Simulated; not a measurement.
# Ge (Fd-3m, 2 atoms in the cell): in-plane stress against strain, fitted and tested on a withheld row

System: Ge (Fd-3m, 2 atoms in the cell), 2 Ge in the cell. From the study “Ge (Fd-3m, 2 atoms in the cell): modes against biaxial strain in the (111) plane”.

Method: DFT r2SCAN, scalar-relativistic, plane waves, PAW; PAW set soft_1. Settings shared by all rows: cutoff 500 eV, 12×12×12 k-mesh, Gaussian occupations, smearing width 0.02 eV. At strain (%) 3 and 4 the gap on the mesh is under 0.05 eV, where mesh and smearing no longer suit, so these members are left out. The PAW files were made for PBE; the program adapts parts of them to the functional of the run, but their partial waves stay those of PBE, an approximation that was not tested in this session. Only the zone centre was solved, so an instability at another wavevector cannot show here. The k mesh is shifted off Γ, so the gap on the mesh misses a band edge that lies there.

Stress is positive in compression; energies are extrapolated to zero smearing, and E0 is that at rest; members with a gap under 0.05 eV are left out; the edges not held and the atoms are relaxed in each cell; all runs use 12×12×12 k points and Gaussian smearing of 0.02 eV.

The table, with one value held back:

```csv
strain (%),in-plane stress (GPa)
-4,?
-3,6.14
-2,3.92
-1,1.88
0,0.01
1,-1.70
2,-3.25
```

Q: What in-plane stress should the row at strain = -4 % hold? Fit a suitable law to the other rows.

**Law.** Hooke's law makes the stress proportional to the strain at first, and higher-order elasticity bends the line, so a parabola is fitted; stress is positive in compression. In symbols, σ = c0 + c1 x + c2 x², x in %, with in-plane stress in GPa.

**Fit.** Least squares on 6 rows gives c0 = 0.006, c1 = -1.7932 and c2 = 0.083393.

```csv
strain (%),computed,fit,computed − fit
-3,6.14,6.136,0.004
-2,3.92,3.926,-0.006
-1,1.88,1.883,-0.003
0,0.01,0.006,0.004
1,-1.70,-1.704,0.004
2,-3.25,-3.247,-0.003
```

The slope at zero strain gives a biaxial modulus of −100 c1 = 179 GPa in the (111) plane.

**Prediction.** At strain = -4 % the law predicts 8.513 GPa. The computed value is 8.54 GPa, 0.027 above the prediction (0.3 % of it). The row lies beyond the fitted rows, so this is an extrapolation. The miss is 6.7 times the rms residual of the fit, 0.004.

Wall times in the study that this comes from, which may hold more runs than are used here (r2SCAN, Ge, 2 atoms, k-mesh 12×12×12, cutoff 500 eV), all on 4 threads of Arm Neoverse V2, shared host:

| run | runs | wall time |
| --- | --- | --- |
| cell relaxation | 8 | 6.1 to 19 s each |
| DFPT phonons | 7 | 38 to 48 s each |

[Logs are printed without paths, hosts, clocks, repeated set-up lines and the standing remarks that a program may print on its own settings, such as how far it seeks lower states.]

[Hosts, paths, dates, database ids (printed as entryN), source tags and the programs' standing remarks are cut or masked in the printed files.]
